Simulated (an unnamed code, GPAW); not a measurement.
## Optical response of a layer of VO2 (model structure)

Wanted: the polarisability per area and the absorbance of a VO2 (model structure) sheet. The structure is a model built here, which may or may not match a known phase. The cell is first relaxed with the unnamed code.

Method: DFT, revPBE, plane-wave PAW (GPAW data sets), scalar-relativistic, RPA, optical limit, in GPAW 26.7.0.

## 1. Set-up

The cell holds 3 atoms: 1 V and 2 O. Cell: a = 2.571 Å, b = 2.571 Å, c = 28.578 Å, α = 90.0°, β = 90.0°, γ = 120.0°. All S replaced by O in a single layer of VS2. Vacuum lies along c. The height across the vacuum is the one that the program set for its solve, not the one typed.

## 2. Relaxation

Spectra hang on bond lengths, so the cell is first brought to its minimum.

This step: DFT, revPBE, plane-wave PAW, default files, scalar-relativistic, relaxation (unnamed code).

Contents of input.yaml:

```yaml
crystal:
  lattice:
    - [2.5713309476, -2.9e-09, 0.0]
    - [-1.2856654713, 2.2268379236, 0.0]
    - [0.0, 0.0, 18.96166474]
  atoms:
    - { symbol: V, position: [0.0, 0.0, 0.5], spin: 2.0 }
    - { symbol: O, position: [0.3333333333, 0.6666666667, 0.56299323] }
    - { symbol: O, position: [0.3333333333, 0.6666666667, 0.43700677] }
  periodic: [true, true, false]
magnetization:
  spin_polarized: true
kpoints:
  mp_grid: { grid: [10, 10, 1] }
scf:
  occupations: { method: fermi_dirac, width: 0.05 }
hamiltonian:
  xc: revpbe
output:
  forces: true
  stress: true
  write_density: true
  write_potential: true
  elf: true
  volumetric_format: npy
relax:
  f_tol: 0.02
  max_steps: 50
  cell: {}
```

Command:

```
$ dft run input.yaml --threads 1 --pin off --max-ram 4096MiB --backend cpu --events-out ev --progress --plain --runs-dir out
```

Numbers of over 12 decimals in the logs are rounded to 6 here.

What it wrote:

```text
Warning: crystal.periodic: the lattice vector that does not repeat stood 0.000° off the slab's normal, 18.962 Å along it as the deck builds it. The run solves the slab on a vector along the normal, 28.578 Å long, with every atom where it was (on the deck's vector they left 16.57 Å outside them, and the widest stretch free of ions among them is 1.19 Å). A fractional position that the run reports is one of the run's ce [...]
crystal.periodic: the lattice vector that does not repeat stood 0.000° off the slab's normal, 18.962 Å along it as the deck builds it. The run solves the slab on a vector along the normal, 28.578 Å long, with every atom where it was (on the deck's vector they left 16.57 Å outside them, and the widest stretch free of ions among them is 1.19 Å). A fractional position that the run reports is one of the run's cell, which [...]
Engine: dft, aarch64-unknown-linux-gnu
Pseudopotentials: kind: paw
Pseudopotential: V, paw, valence charge 13, recommended cutoff 420 eV (normal), V.paw
Pseudopotential: O, paw, valence charge 6, recommended cutoff 420 eV (normal), O.paw
Functional definition: revPBE
  parameter kappa = 1.245
  parameter beta = 0.066725
  exchange = pbe_x(kappa = kappa, mu = beta*pi^2/3)
  correlation = pbe_c(beta = beta)
Crystal: 3 atoms, lattice volume = 163.635 Å³
Basis set: ecut = 420 eV, 3269 PW (Γ), exchange–correlation on 36×36×384 points (8 copies of the dense FFT grid, shifted against one another)
Bands: 18, of which v1, the nominal top of the filled ones, is band 13 counted from 1 (12 counted from 0)
Symmetry: 12 space group operations
Space group: P-6m2 (ITA 187), of the structure as read, at distance tolerance 5.5e-5 Å
Magnetic group: BNS 187.209 (UNI 1439), of the structure as read, at distance tolerance 5.5e-5 Å
k-points: 14 of 100 (time reversal used)
Non-local potential: V, projectors of the file, l = 0: 3, l = 1: 2, l = 2: 3, l = 3: 1
Non-local potential: O, projectors of the file, l = 0: 2, l = 1: 2, l = 2: 1
PAW form: soft (Blöchl's): semilocal exchange-correlation on the pseudo side does not see the compensation charge
PAW frozen core: V, regenerated for the run's functional, and the local potential with it (the file was generated under x = pbe(κ = 0.804, μ = 0.219515), c = pbe(β = 0.066725))
PAW frozen core: O, regenerated for the run's functional, and the local potential with it (the file was generated under x = pbe(κ = 0.804, μ = 0.219515), c = pbe(β = 0.066725))
PAW one-centre angular grid: V, 590 points (default); XC on 64 Gauss nodes
PAW one-centre angular grid: O, 110 points (default); XC on 64 Gauss nodes
Initial density: superposition of atomic densities (neutral atoms: chi_scale 0, normalization atom)
Starting moments: Σ|m| = 2 μB on 1 of 3 sites
Initial wavefunctions: pseudopotential atomic-orbital guess
Functional: x = revpbe(κ = 1.245, μ = 0.219515), c = pbe(β = 0.066725)
SCF iter   1: F=—  HF=-4057.342497 eV  |F-HF|=—  |Δ(HF+E_count)|=         —  Δρ=5.98e-2 (↑5.98e-2 ↓4.12e-2)  dr2=1.47e1  dr2_m=7.34e-1  M=1.000 μB ∫|m|=1.236 μB  β_m=0.30  ethr=3.10e-3  ⟨swp⟩=14.0  Hψ=4576  notcnv=0
Mixer restart at iter 1: flushing history
preconditioner: auto → Resta (q_TF=auto, 1.995 Å⁻¹)  ε∞=1.7  [insulator: Δε(μ)=0.622 eV  Ē_g=14.052 eV  σ=0.050 eV  W_gap=0.99  n_scr=18 (ndim 8)  ℏωp=12.0 eV  f_vac=0.798  D(μ)=0.00/eV (n_scr^D=0)  ε∞_Penn≈1.7  vacuum switching on, ρ_ref=1.4e-2 e/Å³]
spin=Collinear: Resta preconditioning applied to the charge; magnetization (m = ρ↑ − ρ↓) channel mixes plain (no charge-response kernel on spin).
SCF iter   2: F=—  HF=-4051.806080 eV  |F-HF|=—  |Δ(HF+E_count)|=    5.54e0  Δρ=2.43e-2 (↑2.43e-2 ↓1.55e-2)  dr2=1.40e0  dr2_m=2.93e-1  M=0.987 μB ∫|m|=1.238 μB  β_m=0.37  ethr=3.10e-3  ⟨swp⟩=5.4  Hψ=1892  notcnv=0  defer=28
SCF iter   3: F=—  HF=-4051.594885 eV  |F-HF|=—  |Δ(HF+E_count)|=   2.11e-1  Δρ=1.36e-2 (↑1.01e-2 ↓1.36e-2)  dr2=3.32e-1  dr2_m=9.23e-2  M=0.930 μB ∫|m|=1.174 μB  β_m=0.68  ethr=3.10e-3  ⟨swp⟩=4.5  Hψ=1614  notcnv=0  defer=27
SCF iter   4: F=—  HF=-4053.329097 eV  |F-HF|=—  |Δ(HF+E_count)|=    1.73e0  Δρ=6.27e-3 (↑3.78e-3 ↓6.27e-3)  dr2=6.54e-2  dr2_m=2.10e-2  M=0.858 μB ∫|m|=1.001 μB  β_m=0.78  ethr=1.33e-3  ⟨swp⟩=5.0  Hψ=1614  notcnv=0  defer=27
SCF iter   5: F=—  HF=-4053.706320 eV  |F-HF|=—  |Δ(HF+E_count)|=         —  Δρ=4.71e-3 (↑1.50e-3 ↓4.71e-3)  dr2=2.88e-2  dr2_m=1.40e-2  M=0.767 μB ∫|m|=0.821 μB  β_m=0.78  ethr=2.62e-4  ⟨swp⟩=4.5  Hψ=1647  notcnv=0  defer=28
SCF iter   6: F=—  HF=-4053.743950 eV  |F-HF|=—  |Δ(HF+E_count)|=   3.76e-2  Δρ=8.00e-4 (↑8.00e-4 ↓6.63e-4)  dr2=5.97e-4  dr2_m=5.63e-4  M=0.751 μB ∫|m|=0.779 μB  β_m=0.85  ethr=1.15e-4  ⟨swp⟩=3.8  Hψ=1359  notcnv=0  defer=28
SCF iter   7: F=—  HF=-4053.743911 eV  |F-HF|=—  |Δ(HF+E_count)|=   3.82e-5  Δρ=4.37e-4 (↑4.37e-4 ↓1.25e-4)  dr2=3.04e-4  dr2_m=1.03e-4  M=0.745 μB ∫|m|=0.767 μB  β_m=0.92  ethr=2.39e-6  ⟨swp⟩=4.0  Hψ=1369  notcnv=0  defer=28
SCF iter   8: F=—  HF=-4053.744301 eV  |F-HF|=—  |Δ(HF+E_count)|=   3.89e-4  Δρ=2.55e-4 (↑2.55e-4 ↓8.13e-5)  dr2=1.75e-4  dr2_m=1.50e-5  M=0.741 μB ∫|m|=0.760 μB  β_m=0.92  ethr=1.22e-6  ⟨swp⟩=3.3  Hψ=936  notcnv=0  defer=28
SCF iter   9: F=—  HF=-4053.744342 eV  |F-HF|=—  |Δ(HF+E_count)|=   4.15e-5  Δρ=5.81e-5 (↑5.81e-5 ↓3.30e-5)  dr2=2.21e-5  dr2_m=5.45e-7  M=0.739 μB ∫|m|=0.759 μB  β_m=0.96  ethr=7.02e-7  ⟨swp⟩=2.9  Hψ=996  notcnv=0  defer=28
SCF iter  10: F=—  HF=-4053.744321 eV  |F-HF|=—  |Δ(HF+E_count)|=   2.15e-5  Δρ=2.65e-5 (↑2.65e-5 ↓6.21e-6)  dr2=1.11e-6  dr2_m=2.29e-7  M=0.739 μB ∫|m|=0.758 μB  β_m=0.84  ethr=8.84e-8  ⟨swp⟩=4.3  Hψ=1233  notcnv=0  defer=28
SCF iter  11: F=—  HF=-4053.744321 eV  |F-HF|=—  |Δ(HF+E_count)|=   3.04e-7  Δρ=3.35e-6 (↑3.02e-6 ↓3.35e-6)  dr2=5.62e-8  dr2_m=4.29e-9  M=0.739 μB ∫|m|=0.758 μB  β_m=0.92  ethr=4.44e-9  ⟨swp⟩=3.0  Hψ=981  notcnv=0  defer=28
SCF iter  12: F=—  HF=-4053.744321 eV  |F-HF|=—  |Δ(HF+E_count)|=   5.31e-8  Δρ=1.14e-6 (↑8.40e-7 ↓1.14e-6)  dr2=9.89e-10  dr2_m=1.11e-9  M=0.738 μB ∫|m|=0.758 μB  β_m=0.96  ethr=2.25e-10  ⟨swp⟩=4.7  Hψ=1400  notcnv=0  defer=28
SCF iter  13: F=-4053.744321 eV  HF=-4053.744321 eV  |F-HF|=2.72e-9  |Δ(HF+E_count)|=  4.07e-10  Δρ=5.94e-7 (↑5.94e-7 ↓5.40e-7)  dr2=2.97e-9  dr2_m=8.17e-12  M=0.738 μB ∫|m|=0.758 μB  ethr=3.96e-12  ⟨swp⟩=9.1  Hψ=3932  notcnv=0
SCF 1 converged in 13 iterations: F = -4053.744321 eV  dr2 = 2.97e-9
  greatest PAW one-centre occupation: 1.000 electrons in one spin orbital (limit 2), on the V atom at site 0 (counted from 0), in its partial waves of l = 0
[...]
relax step   4: F+E_penalty+E_count = -4054.28062140 eV  Δ(F+E_penalty+E_count) = -3.746e-3 eV  max|allowed force component| = 1.166e-2 eV/Å  Δτ_max = 0.0071 Å  P = +0.115 N/m  Ω = 186.123 Å³  energy of the carried Pulay correction = -1.906e-2 eV  fix = [c, alpha, beta]  reactions: c +0.000 N/m  (7 SCF iters, dr2 threshold 3.00e-7 eV, accepted)
[...]
relax step   5: F+E_penalty+E_count = -4054.28054481 eV  Δ(F+E_penalty+E_count) = +7.658e-5 eV  max|allowed force component| = 1.877e-4 eV/Å  Δτ_max = 0.0002 Å  P = +0.003 N/m  Ω = 186.243 Å³  energy of the carried Pulay correction = -1.915e-2 eV  fix = [c, alpha, beta]  reactions: c +0.000 N/m  (5 SCF iters, dr2 threshold 2.16e-8 eV, accepted)
[...]
relax step   6: F+E_penalty+E_count = -4054.32735463 eV  Δ(F+E_penalty+E_count) = -4.681e-2 eV  max|allowed force component| = 7.000e-3 eV/Å  Δτ_max = 0.0000 Å  P = +1.355 N/m  Ω = 186.243 Å³  fix = [c, alpha, beta]  reactions: c +0.000 N/m  stress off target by 1.36e0 N/m on what of the cell is left free  SCF on the basis re-selected at this cell (its energy is not comparable with the rows above)  (9 SCF iters)
[...]
relax step   7: F+E_penalty+E_count = -4054.32868877 eV  Δ(F+E_penalty+E_count) = -1.334e-3 eV  max|allowed force component| = 8.919e-4 eV/Å  Δτ_max = 0.0018 Å  P = +0.136 N/m  Ω = 187.908 Å³  energy of the carried Pulay correction = -1.347e-3 eV  fix = [c, alpha, beta]  reactions: c +0.000 N/m  (7 SCF iters, dr2 threshold 3.00e-7 eV, accepted)
[...]
relax step   8: F+E_penalty+E_count = -4054.32854919 eV  Δ(F+E_penalty+E_count) = +1.396e-4 eV  max|allowed force component| = 1.921e-4 eV/Å  Δτ_max = 0.0002 Å  P = -0.006 N/m  Ω = 188.106 Å³  energy of the carried Pulay correction = -1.514e-3 eV  fix = [c, alpha, beta]  reactions: c -0.000 N/m  (5 SCF iters, dr2 threshold 3.02e-8 eV, accepted)
iter 1 solved again at ethr=1.22e-7 eV; its pass at ethr=3.10e-3 eV (dr2=3.06e-5 eV) is discarded
SCF iter   1: F=—  HF=-4054.329287 eV  |F-HF|=—  |Δ(HF+E_count)|=         —  Δρ=2.63e-5 (↑2.63e-5 ↓2.62e-5)  dr2=3.96e-7  dr2_m=3.32e-9  M=0.643 μB ∫|m|=0.705 μB  β_m=0.65  ethr=1.22e-7  ⟨swp⟩=6.2  Hψ=6689  notcnv=0
preconditioner: auto → LDOS  [metal: Δε(μ)=0.099 eV  Ē_g=10.984 eV  σ=0.050 eV  W_gap=0.45  n_scr=16 (ndim 8)  ℏωp=11.2 eV  f_vac=0.816  D(μ)=1.72/eV (n_scr^D=10)]
spin=Collinear: LDOS preconditioning applied to the charge; magnetization (m = ρ↑ − ρ↓) channel mixes plain (no charge-response kernel on spin).
SCF iter   2: F=—  HF=-4054.329797 eV  |F-HF|=—  |Δ(HF+E_count)|=   5.10e-4  Δρ=9.27e-6 (↑9.27e-6 ↓9.09e-6)  dr2=8.59e-8  dr2_m=4.31e-10  M=0.643 μB ∫|m|=0.705 μB  β_m=0.56  ethr=1.59e-9  ⟨swp⟩=3.8  Hψ=1237  notcnv=0
SCF iter   3: F=—  HF=-4054.329909 eV  |F-HF|=—  |Δ(HF+E_count)|=   1.12e-4  Δρ=2.70e-6 (↑2.70e-6 ↓2.61e-6)  dr2=6.58e-9  dr2_m=8.10e-11  M=0.643 μB ∫|m|=0.705 μB  β_m=0.66  ethr=3.43e-10  ⟨swp⟩=3.5  Hψ=994  notcnv=0
SCF iter   4: F=—  HF=-4054.329932 eV  |F-HF|=—  |Δ(HF+E_count)|=   2.27e-5  Δρ=2.71e-7 (↑2.71e-7 ↓2.14e-7)  dr2=9.63e-11  dr2_m=3.13e-11  M=0.643 μB ∫|m|=0.705 μB  β_m=0.83  ethr=2.63e-11  ⟨swp⟩=3.8  Hψ=1169  notcnv=0
SCF iter   5: F=—  HF=-4054.329934 eV  |F-HF|=—  |Δ(HF+E_count)|=   2.28e-6  Δρ=8.63e-8 (↑6.47e-8 ↓8.63e-8)  dr2=2.24e-11  dr2_m=1.12e-12  M=0.643 μB ∫|m|=0.705 μB  β_m=0.77  ethr=1.00e-12  ⟨swp⟩=5.5  Hψ=1502  notcnv=0
SCF iter   6: F=-4054.329934 eV  HF=-4054.329934 eV  |F-HF|=2.02e-9  |Δ(HF+E_count)|=   1.99e-9  Δρ=4.22e-8 (↑4.22e-8 ↓2.28e-8)  dr2=7.16e-12  dr2_m=4.20e-13  M=0.643 μB ∫|m|=0.705 μB  ethr=1.00e-12  ⟨swp⟩=13.5  Hψ=3491  notcnv=0
SCF 9 converged in 6 iterations: F = -4054.329934 eV  dr2 = 7.16e-12
relax step   9: F+E_penalty+E_count = -4054.32993450 eV  Δ(F+E_penalty+E_count) = -1.385e-3 eV  max|allowed force component| = 1.307e-4 eV/Å  Δτ_max = 0.0000 Å  P = +0.006 N/m  Ω = 188.106 Å³  fix = [c, alpha, beta]  reactions: c +0.000 N/m  stress off target by 5.90e-3 N/m on what of the cell is left free  SCF on the basis re-selected at this cell (its energy is not comparable with the rows above)  (6 SCF iters)
basis re-selected at this cell: Δ(F+E_penalty+E_count) = -1.385e-3 eV, ΔP = +0.012 N/m vs the last step (what re-selecting the basis moved, of the pressure what is left beyond the Pulay correction that the steps carried, after the strain that the cell walked since its last selection, with what the two solves' SCF thresholds leave and, on support functions, any second-order correction that the steps lacked; it is no m [...]
WARN: The output density's exchange-correlation potential varies sharply where the density is thin. Do not read a vacuum level from v_tot or v_xc, or from such a field of the output density. On a cell that repeats whose density bears no net charge and no dipole along the vacuum's axis use v_es (v_loc + v_h of the components); under efield.dipole_correction with no amplitude use v_es + v_field, which holds any externa [...]
SCF converged after 6 iterations
Magnetization: 0.6430 μB (12.8215 up, 12.1785 down)
Absolute magnetization: 0.7061 μB (∫|ρ↑−ρ↓|, with the PAW one-centre terms)
Spin contamination: 0.0055 ħ² per cell (⟨S²⟩ above its minimum at these occupations)
Per-site moments (μB) at R_I (Å): [(0.453754, 0.806906), (-0.00790792, 0.806906), (-0.00790792, 0.806906)]
Free energy (F): -4054.329934 eV
Harris-Foulkes:  -4054.329934 eV  (|F-HF|=2.02e-9)
Internal energy: -4054.316227 eV  (E = F + TS)
E sigma→0 (E₀):  -4054.323081 eV
Entropy (-TS):   -0.013707 eV (-4.569 meV/atom)
Fermi energy:    -7.463599 eV
--- Per-component energies (eV) ---
  E_band       = -669.408225
  E_kinetic    = 685.053413
  E_local      = -54097.733766  (includes V_loc(G=0)·N_el)
  E_nonlocal   = 43.821778
  E_hartree    = 26658.048722
  E_xc         = -278.670181
  E_vxc        = -353.811785  (∫ρ·V_xc dr)
  E_paw        = -1430.474674  (= ΣΔE_a)
  E_vpaw       = -262.840268  (= ΣTr[D̂ρ^β])
  E_aug_tail   = 0.005120  (compensation charges beyond the density's cutoff)
  E_ewald      = 24365.701642
  E_core_change = -0.068280  (= ΣΔE_core)
  E_smearing   = -0.013707  (= −TS)
  E_closure    = -0.000000  (closes the sum)
  Σ components = -4054.329934   (vs F -4054.329934, Δ=0.00e0)
--- Forces (eV/Å), atoms counted from 1 ---
  atom   1  V     -0.00000000     0.00000000     0.00000000
  atom   2  O     -0.00000000     0.00000000     0.00013072
  atom   3  O     -0.00000000     0.00000000    -0.00013072
  max |Σ_I F_I| component: 2.78e-16 eV/Å
--- 2D stress c σ (N/m, compression-positive) ---
        0.005898       0.000000       0.000000
        0.000000       0.005898      -0.000000
        0.000000      -0.000000       0.000000
  P = ½ c Tr σ = 0.0059 N/m
--- Band table (eV; the first three rows and the last of 28) ---
  k-point 0 ↑: bands = [... 9 lower, -10.2159, -10.2159, -9.1136, -6.5105, -5.0042, -5.0042, -4.9578, -4.9578, ... 1 higher]
  k-point 1 ↑: bands = [... 9 lower, -10.5349, -10.3893, -8.9507, -6.7647, -5.0716, -5.0269, -4.9949, -4.7745, ... 1 higher]
  k-point 2 ↑: bands = [... 9 lower, -11.1168, -10.7931, -8.8655, -7.3903, -5.2378, -4.9717, -4.9713, -4.3489, ... 1 higher]
  k-point 13 ↓: bands = [... 9 lower, -11.4703, -10.6187, -9.3252, -7.3713, -5.5883, -3.9606, -3.9285, -3.0829, ... 1 higher]
  the weakly bound empty levels are not read free of the cell's end (no_gap_told)
--- Relaxed structure (7 steps of the walk, 7 accepted, 2 SCFs on fresh bases) ---
  F+E_penalty+E_count = -4054.32993450 eV   max|allowed force component| = 1.307e-4 eV/Å   (the final SCF, on the basis selected at the relaxed cell)
  cell:  # Å, volume = 188.1061 Å³
    - [2.756903, -3.102190073058316e-9, 0]
    - [-1.378452, 2.387548, 0]
    - [0, 0, 28.577826]
  atoms:
    - { symbol: V, position: [-4.934324553817781e-17, -2.4671622769088907e-17, 0.331755] }
    - { symbol: O, position: [0.333333, 0.666667, 0.371544] }
    - { symbol: O, position: [0.333333, 0.666667, 0.291966] }
```

Wall time 73 s (1 thread of Arm Neoverse V2, shared host); peak memory 0.44 GiB.

With the open boundary the program solves in a cell lengthened to 28.6 Å along the normal; volumes below are of that cell.

Step by step:

| step | energy less that of the first step (eV) | largest force component (eV/Å) | volume (Å³) |
| --- | --- | --- | --- |
| 1 | 0.0000 | 0.5619 | 163.63 |
| 2 | -0.4907 | 0.6610 | 179.98 |
| 3 | -0.5326 | 0.2855 | 184.66 |
| 4 | -0.5363 | 0.0117 | 186.12 |
| 5 | -0.5362 | 0.0002 | 186.24 |
| 6* | -0.5830 | 0.0070 | 186.24 |
| 7 | -0.5844 | 0.0009 | 187.91 |
| 8 | -0.5842 | 0.0002 | 188.11 |
| 9* | -0.5856 | 0.0001 | 188.11 |

Relaxation steps marked * repeat the geometry before them on a plane-wave basis chosen anew for their cell, so energy and pressure can jump there.

Forces are held to the 12 operations that the run works with; a distortion that breaks them can't arise in this run.

| cell as run | before | after | change |
| --- | --- | --- | --- |
| a (Å) | 2.571 | 2.757 | +7.2 % |
| b (Å) | 2.571 | 2.757 | +7.2 % |

The atoms that moved most (Å, along periodic axes as changes of fractional coordinates times the final cell, across vacuum about the mean position):

| atom | dx | dy | dz | length |
| --- | --- | --- | --- | --- |
| O2 | 0.000 | 0.000 | -0.057 | 0.057 |
| O3 | 0.000 | 0.000 | 0.057 | 0.057 |

Final coordinates:

```xyz
3
Lattice="2.7569 0.0000 0.0000 -1.3785 2.3875 0.0000 0.0000 0.0000 28.5778" Properties=species:S:1:pos:R:3
V     0.0000    0.0000    9.4808
O     0.0000    1.5917   10.6179
O     0.0000    1.5917    8.3437
```

The relaxation ends with a largest force component of 1.3e-4 eV/Å.

(Part 1 of 2 ends here.)

[Machine, clock and banner lines and Python warnings are left out of the logs.]

[Logs are printed without paths, hosts, clocks, repeated set-up lines and the standing remarks that a program may print on its own settings, such as how far it seeks lower states.]

[Hosts, paths, dates, database ids (printed as entryN), source tags and the programs' standing remarks are cut or masked in the printed files.]
